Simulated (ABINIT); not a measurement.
# A GW chain in ABINIT: CsBr (Pm-3m), part 2 of 2

Aim: the G0W0 gap of CsBr (Pm-3m) on PBE, step by step.

ABINIT 10.8.3; PBE and many-body steps on it, plane waves. Known limits of the many-body steps: not at the basis limit; no spin-orbit coupling; coarse k mesh.

So far. Step 2 (Ground state): The gap is direct, at Γ. Step 3 (Bands along the symmetry lines): The gap is 4.527 eV, as in the run before at this level.

The database entry behind the starting cell differs from later determinations by our own check (0.1 to 0.3 % short, probably kX units), so it need not match the best structure at ambient conditions.

## 4. Empty states on the mesh, 2×2×2 mesh, 68 bands

Level of this step: DFT, PBE, plane waves, norm-conserving pseudopotentials (ABINIT).

The sums over transitions need many empty states on a uniform mesh; this step solves for them.

The input, run.abi:

```
acell 3*1.0 Angstrom
rprim 
  4.286000000000 0.000000000000 0.000000000000
  0.000000000000 4.286000000000 0.000000000000
  0.000000000000 0.000000000000 4.286000000000
ntypat 2
znucl 55 35
natom 2
typat 1 2
xred 
  0.000000000000 0.000000000000 0.000000000000
  0.500000000000 0.500000000000 0.500000000000
pp_dirpath "pseudos"
pseudos "Cs.upf, Br.upf"
ecut 19
ngkpt 2 2 2
nshiftk 1
shiftk 0 0 0
kptopt 1
chksymbreak 0
irdden 1
istwfk *1
nband 68
prtvol 0
optdriver 6
gwr_task "HDIAGO"
paral_kgb 0
occopt 1
indata_prefix "in"
outdata_prefix "out"
tmpdata_prefix "tmp"
```

Command:

```bash
$ OMP_NUM_THREADS=1 mpirun -n 4 abinit run.abi > log
```

Numbers of over 12 decimals in the logs are rounded to 6 here.

The program printed:

```text
[banner, memory and clock lines left out]
.Version 10.8.3 of ABINIT. v10.8.2 released Aug 2026.

 Symmetries : space group Pm -3 m (#221); Bravais cP (primitive cubic)
[... echo of the input left out ...]
== DATASET  1 ==================================================================
-   mpi_nproc: 4, omp_nthreads: 1 (-1 if OMP is not activated)

--- !DatasetInfo
iteration_state: {dtset: 1, }
dimensions: {natom: 2, nkpt: 4, mband: 68, nsppol: 1, nspinor: 1, nspden: 1, mpw: 2176, }
cutoff_energies: {ecut:  19.0, pawecutdg:  -1.0, }
electrons: {nelect:   1.60000000E+01, charge:   0.00000000E+00, occopt:   1.00000000E+00, tsmear:   1.00000000E-02, }

.Using double precision arithmetic; gwpc =  8

- Reading GS density from: in_DEN

--- Pseudopotential description ------------------------------------------------
- Cs Generated using ONCVPSP code by D. R. Hamann
- 55.00000   9.00000  171031                  znucl, zion, pspdat
12 -101130 3 -1 2414                          pspcod,pspxc,lmax,lloc,mmax
     nproj     2     2     2     2
  pspatm : epsatm=   22.81663564
         --- l  ekb(1:nproj) -->
             0    6.176104    0.756334
             1    6.263084    0.786397
             2    3.737592    0.906929
             3   -9.272327   -2.535859
 pspatm: atomic psp has been read  and splines computed

- Br Generated using ONCVPSP code by D. R. Hamann
- 35.00000   7.00000  171031                  znucl, zion, pspdat
12 -101130 2 -1 1098                          pspcod,pspxc,lmax,lloc,mmax
     nproj     2     2     2     0
  pspatm : epsatm=   11.64859065
         --- l  ekb(1:nproj) -->
             0    8.455549    0.878460
             1    5.292495    0.880691
             2    2.589748    0.385882
 pspatm: atomic psp has been read  and splines computed

   5.51443621E+02                                ecore*ucvol(ha*bohr**3)

 Total charge density [el/Bohr^3]
)     Maximum=    1.7936E-01  at reduced coord.    0.5625    0.5938    0.5938
)     Minimum=    7.0511E-04  at reduced coord.    0.5000    0.5000    0.5000
   Integrated=    1.6000E+01

 === KS gaps after direct diagonalization ===
 Direct band gap semiconductor
 Fundamental gap:     4.527 (eV)
   VBM:     1.366 (eV) at k: [ 0.0000E+00,  0.0000E+00,  0.0000E+00]
   CBM:     5.892 (eV) at k: [ 0.0000E+00,  0.0000E+00,  0.0000E+00]
 Direct gap:         4.527 (eV) at k: [ 0.0000E+00,  0.0000E+00,  0.0000E+00]

== END DATASET(S) ==============================================================

 -outvars: echo values of variables after computation  --------
           etotal      0.0000000000E+00
            nband          68
             nkpt           4
          spgroup         221
 [... the other variables as echoed above ...]

 Calculation completed.
```

Wall time 16 s (4 MPI ranks of Arm Neoverse N1, shared host); peak memory 1.2 GiB; 64 s of CPU time.

Numbers from this step:

```yaml
gap: 4.527 eV
k_of_the_valence_top: 0, 0, 0
k_of_the_conduction_bottom: 0, 0, 0
least_direct_gap: 4.527 eV
k_points_computed: 4
lowest_point_of_the_top_converged_band_above_the_valence_top: 37.75 eV
```

On this mesh the gap is 4.527 eV.

## 5. Screening, 2×2×2 mesh, 60 bands, screening to 106.1 eV

The RPA dielectric matrix is built and inverted for each q.

This step: RPA screening on PBE, plane waves, norm-conserving pseudopotentials.

Edit run.abi of step 4 so:

```diff
@@ -20,10 +20,11 @@
 chksymbreak 0
-irdden 1
 istwfk *1
-nband 68
-prtvol 0
-optdriver 6
-gwr_task "HDIAGO"
-paral_kgb 0
 occopt 1
+irdwfk 1
+optdriver 3
+nband 60
+ecuteps 3.9
+inclvkb 2
+awtr 1
+symchi 1
 indata_prefix "in"
```

The program printed:

```text
.Version 10.8.3 of ABINIT. v10.8.2 released Aug 2026.

 Symmetries : space group Pm -3 m (#221); Bravais cP (primitive cubic)
[... echo of the input left out ...]
== DATASET  1 ==================================================================
-   mpi_nproc: 4, omp_nthreads: 1 (-1 if OMP is not activated)

--- !DatasetInfo
iteration_state: {dtset: 1, }
dimensions: {natom: 2, nkpt: 4, mband: 60, nsppol: 1, nspinor: 1, nspden: 1, mpw: 2176, }
cutoff_energies: {ecut:  19.0, pawecutdg:  -1.0, }
electrons: {nelect:   1.60000000E+01, charge:   0.00000000E+00, occopt:   1.00000000E+00, tsmear:   1.00000000E-02, }

 SCREENING: Calculation of the susceptibility and dielectric matrices

 Based on a program developped by R.W. Godby, V. Olevano, G. Onida, and L. Reining.
 Incorporated in ABINIT by V. Olevano, G.-M. Rignanese, and M. Torrent.
.Using double precision arithmetic ; gwpc =  8

[... cell and pseudopotentials left out ...]
--------------------------------------------------------------------------------

 ==== K-mesh for the wavefunctions ====
 Number of points in the irreducible wedge :     4
[... list of points left out ...]
 Together with 48 symmetry operations and time-reversal symmetry
 yields     8 points in the full Brillouin Zone.

 ==== Q-mesh for the screening function ====
 Number of points in the irreducible wedge :     4
[... list of points left out ...]
 Together with 48 symmetry operations and time-reversal symmetry
 yields     8 points in the full Brillouin Zone.

 setmesh: FFT mesh size selected  =    24x   24x   24
          total number of points  =        13824

 vcoul_init : cutoff-mode = AUXILIARY_FUNCTION
 q-points for optical limit:   1
     1)      0.000010    0.000020    0.000030

- screening: taking advantage of time-reversal symmetry
- Maximum band index for partially occupied states nbvw = 8
- Remaining bands to be divided among processors   nbcw = 52
- Number of bands treated by each node ~13

 Number of electrons calculated from density =   16.0000; Expected =   16.0000
 average of density, n =  0.030114
 r_s =    1.9940
 omega_plasma =   16.7394 [eV]

 calculating chi0 at frequencies [eV] :
  1    0.000000E+00    0.000000E+00
  2    0.000000E+00    1.673937E+01

--------------------------------------------------------------------------------
  q-point number  1        q = ( 0.000000, 0.000000, 0.000000) [r.l.u.]
--------------------------------------------------------------------------------
[... chi0 elements left out ...]
 For q-point:  0.000010 0.000020 0.000030
  dielectric constant =   3.4688
  dielectric constant without local fields =   4.0697

  Average fulfillment of the sum rule on Im[epsilon] for q-point    1 :     71.08  [%]
[... wings left out ...]
  q-point number  2        q = ( 0.500000, 0.000000, 0.000000) [r.l.u.]
--------------------------------------------------------------------------------
[... chi0 elements left out ...]
  Average fulfillment of the sum rule on Im[epsilon] for q-point    2 :     83.75  [%]

 [... 2 further q-points ...]
```

Elapsed: 5.2 s, on 4 MPI ranks; peak memory 0.19 GiB; 20 s of CPU time.

This step gave:

```
ε∞ with local fields, on this mesh, along the program's q direction : 3.469
the same without local fields                                       : 4.070
plasma frequency                                                    : 16.74 eV
plane waves in the screening matrix                                 : 179
```

Local fields lower ε∞ by 15 %. On a Γ-centred mesh this coarse the value itself is usually too large, while a short band sum pulls it down.

## 6. Self-energy, 2×2×2 mesh, 60 bands, screening to 106.1 eV

The self-energy is evaluated for the states that the input lists, and the levels follow from it, in one-shot runs by the linearised quasiparticle equation.

This step: G0W0 on PBE, plane waves, norm-conserving pseudopotentials.

Edit run.abi of step 5 so:

```diff
@@ -23,8 +23,15 @@
 irdwfk 1
-optdriver 3
+optdriver 4
 nband 60
+gwcalctyp 0
+ecutsigx 19
+symsigma 1
+nkptgw 1
+kptgw 
+  0.0000000000 0.0000000000 0.0000000000
+bdgw 
+  6 11
 ecuteps 3.9
-inclvkb 2
-awtr 1
-symchi 1
+irdscr 1
+ppmodel 1
 indata_prefix "in"
```

The program printed:

```text
.Version 10.8.3 of ABINIT. v10.8.2 released Aug 2026.

 Symmetries : space group Pm -3 m (#221); Bravais cP (primitive cubic)
[... echo of the input left out ...]
== DATASET  1 ==================================================================
-   mpi_nproc: 4, omp_nthreads: 1 (-1 if OMP is not activated)

--- !DatasetInfo
iteration_state: {dtset: 1, }
dimensions: {natom: 2, nkpt: 4, mband: 60, nsppol: 1, nspinor: 1, nspden: 1, mpw: 2176, }
cutoff_energies: {ecut:  19.0, pawecutdg:  -1.0, }
electrons: {nelect:   1.60000000E+01, charge:   0.00000000E+00, occopt:   1.00000000E+00, tsmear:   1.00000000E-02, }

 SIGMA: Calculation of the GW corrections

 Based on a program developped by R.W. Godby, V. Olevano, G. Onida, and L. Reining.
 Incorporated in ABINIT by V. Olevano, G.-M. Rignanese, and M. Torrent.
.Using double precision arithmetic ; gwpc =  8

[... cell and pseudopotentials left out ...]
--------------------------------------------------------------------------------

 ==== K-mesh for the wavefunctions ====
 Number of points in the irreducible wedge :     4
[... list of points left out ...]
 Together with 48 symmetry operations and time-reversal symmetry
 yields     8 points in the full Brillouin Zone.

 ==== Q-mesh for screening function ====
 Number of points in the irreducible wedge :     4
[... list of points left out ...]
 Together with 48 symmetry operations and time-reversal symmetry
 yields     8 points in the full Brillouin Zone.

 vcoul_init : cutoff-mode = AUXILIARY_FUNCTION
 q-points for optical limit:   1
     1)      0.000010    0.000020    0.000030
 setmesh: FFT mesh size selected  =    32x   32x   32
          total number of points  =        32768

 Number of electrons calculated from density =   16.0000; Expected =   16.0000
 average of density, n =  0.030114
 r_s =    1.9940
 omega_plasma =   16.7394 [eV]

 === KS Band Gaps ===
  >>>> For spin  1
   Minimum direct gap =   4.5267 [eV], located at k-point      :   0.0000  0.0000  0.0000
   Fundamental gap    =   4.5267 [eV], Top of valence bands at :   0.0000  0.0000  0.0000
                                       Bottom of conduction at :   0.0000  0.0000  0.0000
 SIGMA fundamental parameters:
 PLASMON POLE MODEL  1
 number of plane-waves for SigmaX                 2103
 number of plane-waves for SigmaC and W            179
 number of plane-waves for wavefunctions          2103
 number of bands                                    60
 number of independent spin polarizations            1
 number of spinorial components                      1
 number of k-points in IBZ                           4
 number of q-points in IBZ                           4
 number of symmetry operations                      48
 number of k-points in BZ                            8
 number of q-points in BZ                            8
 number of frequencies for dSigma/dE                 9
 frequency step for dSigma/dE [eV]                0.25
 number of omega for Sigma on real axis              0
 max omega for Sigma on real axis  [eV]           0.00
 zcut for avoiding poles [eV]                     0.10

 EPSILON^-1 parameters (SCR file):
 dimension of the eps^-1 matrix on file            179
 dimension of the eps^-1 matrix used               179
 number of plane-waves for wavefunctions          2103
 number of bands                                    60
 number of q-points in IBZ                           4
 number of frequencies                               2
 number of real frequencies                          1
 number of imag frequencies                          1

 matrix elements of self-energy operator (all in [eV])

 Perturbative Calculation

--- !SelfEnergy_ee
iteration_state: {dtset: 1, }
kpoint     : [   0.000,    0.000,    0.000, ]
spin       : 1
KS_gap     :    4.527
QP_gap     :    6.234
Delta_QP_KS:    1.707
data: !SigmaeeData |
     Band     E0 <VxcDFT>   SigX SigC(E0)      Z dSigC/dE  Sig(E)    E-E0       E
        6   1.366 -12.789 -16.375   2.462   0.817  -0.224 -13.707  -0.918   0.448
        7   1.366 -12.789 -16.375   2.462   0.817  -0.224 -13.707  -0.918   0.448
        8   1.366 -12.789 -16.375   2.462   0.817  -0.224 -13.707  -0.918   0.448
        9   5.892  -7.224  -3.143  -3.154   0.850  -0.176  -6.435   0.789   6.681
       10   6.295  -7.280  -3.266  -3.016   0.844  -0.184  -6.437   0.843   7.138
       11   6.295  -7.280  -3.266  -3.016   0.844  -0.184  -6.437   0.843   7.138

== END DATASET(S) ==============================================================
================================================================================

 -outvars: echo values of variables after computation  --------
           etotal      0.0000000000E+00
            nband          60
             nkpt           4
          spgroup         221
 [... the other variables as echoed above ...]

 Calculation completed.
```

It took 4.6 s on 4 MPI ranks; peak memory 0.19 GiB.

This step gave:

```
G0W0 gap on the points computed              : 6.233 eV
starting gap on the mesh                     : 4.527 eV
k of the valence top                         : 0, 0, 0
k of the conduction bottom                   : 0, 0, 0
Z at the valence top                         : 0.817
Z at the conduction bottom                   : 0.85
least direct G0W0 gap on the computed points : 6.233 eV
```

The gap on the mesh goes from 4.53 eV to 6.23 eV, a correction of +1.71 eV.

Limits: finite bands, cutoff and mesh; no spin-orbit coupling; coarse k mesh. v1 is the top filled band, c1 the lowest empty one. Levels before and after the correction, in eV, zero at the valence-band top of each column:

|  | conduction bottom | valence top |
| --- | --- | --- |
| Kohn-Sham | 4.53 | 0.00 |
| G0W0 | 6.23 | 0.00 |

|  | level | energy (eV) |
| --- | --- | --- |
| Kohn-Sham | Γ v3-v1 | 0.000 |
| Kohn-Sham | Γ c1 | 4.527 |
| Kohn-Sham | Γ c2-c3 | 4.929 |
| G0W0 | Γ v3-v1 | 0.000 |
| G0W0 | Γ c1 | 6.233 |
| G0W0 | Γ c2-c3 | 6.690 |

## 7. Where the time went

Times are wall times on 4 MPI ranks of Arm Neoverse N1, shared host, good to a factor of about two.

| step | time | share | memory (GiB) |
| --- | --- | --- | --- |
| ground state | 8.2 s | 18 % | 0.26 |
| bands along the symmetry lines | 12 s | 26 % | 0.26 |
| empty states on the mesh | 16 s | 35 % | 1.2 |
| screening | 5.2 s | 11 % | 0.19 |
| self-energy | 4.6 s | 10 % | 0.19 |

## 8. Results

* PBE gap: 4.53 eV, direct
* G0W0 gap on the mesh: 6.23 eV
* GW settings: 2×2×2 mesh, 60 bands, screening to 106.1 eV, Godby-Needs plasmon pole
* known limits: not at the basis limit; no spin-orbit coupling; coarse k mesh

In words: G0W0 moves the gap on the mesh from 4.53 eV to 6.23 eV (+1.71 eV), with Z of 0.82 and 0.85 at the edges. Local fields lower the RPA ε∞ on this mesh from 4.07 to 3.47; a Γ-centred mesh this coarse tends to raise both, most where the direct gap is narrow, while a short band sum lowers them. Only 1 of the mesh's irreducible points was corrected, so a valley elsewhere could overtake. Bands and cutoff are finite, so the gap is not at the basis limit. The miss can reach some tenths of an eV and take either sign; the mesh is an error of its own. In the G0W0 run levels were corrected at 1 k point alone, so a gap called «on the mesh» is the least over those, and an edge elsewhere would be missed. The 2×2×2 mesh is coarse for this cell, which bears on the long-range parts of exchange and screening. The many-body steps are scalar-relativistic: spin-orbit coupling is not in them.

[Paths, hosts, dates, memory and timing lines, banners, echoed tables and standing remarks are left out of the program output.]

[Logs are printed without paths, hosts, clocks, repeated set-up lines and the standing remarks that a program may print on its own settings, such as how far it seeks lower states.]

[Runs of the session that timed out or met a known fault of the program may be left out.]

[Hosts, paths, dates, database ids (printed as entryN), source tags and the programs' standing remarks are cut or masked in the printed files.]

[G0W0 gaps are taken among the corrected bands and points alone; a level outside them can change the order at an edge.]

[Where the unnamed code stands beside ABINIT at settings called matched, ABINIT's density can come from a denser mesh and the files from another edition; pairs whose starting gaps differed by over 0.03 eV were left out, so agreement reads better than it is.]
